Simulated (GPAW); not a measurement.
Planning a run of GPAW 26.7.0 on CsI (Pm-3m). The input:

```python
import json
import numpy as np
from gpaw.mpi import world
from gpaw import GPAW

calc = GPAW('gs.gpw').fixed_density(kpts={'size': (6, 6, 6), 'gamma': True},
    nbands=147,
    convergence={'bands': 126},
    txt='nscf.txt')
calc.write('full.gpw', mode='all')
res = {}
kpts = calc.get_ibz_k_points()
res['kpts'] = kpts
res['eigenvalues'] = [calc.get_eigenvalues(kpt=k) for k in range(len(kpts))]
res['n_electrons'] = calc.get_number_of_electrons()

if world.rank == 0:
    with open('result.json', 'w') as f:
        json.dump(res, f, default=lambda x: x.tolist())
```

```sh
mpirun -n 8 gpaw python run.py
```

The stored states that it reads are on a 6×6×6 mesh. It takes space group Pm-3m (No. 221, cubic). The conventional cell has a = 4.567 Å, b = 4.567 Å, c = 4.567 Å, α = 90.00°, β = 90.00°, γ = 90.00°. Cs has 8 I at 3.95 Å nearest. Nearest to I lie 8 Cs at 3.95 Å. Farther neighbours and most contacts between anions are not listed.

Q: Estimate wall time and host memory on 8 MPI ranks of Intel Xeon Platinum 8259CL at 2.50GHz (Skylake/Cascade Lake), shared host.

It took 29 s; on shared hardware allow 14 s to 57 s. Peak host memory was 1.4 GiB.

[Paths, hosts, dates, memory and timing lines, banners, echoed tables and standing remarks are left out of the program output.]

[Logs are printed without paths, hosts, clocks, repeated set-up lines and the standing remarks that a program may print on its own settings, such as how far it seeks lower states.]

[Runs of the session that timed out or met a known fault of the program may be left out.]

[Hosts, paths, dates, database ids (printed as entryN), source tags and the programs' standing remarks are cut or masked in the printed files.]
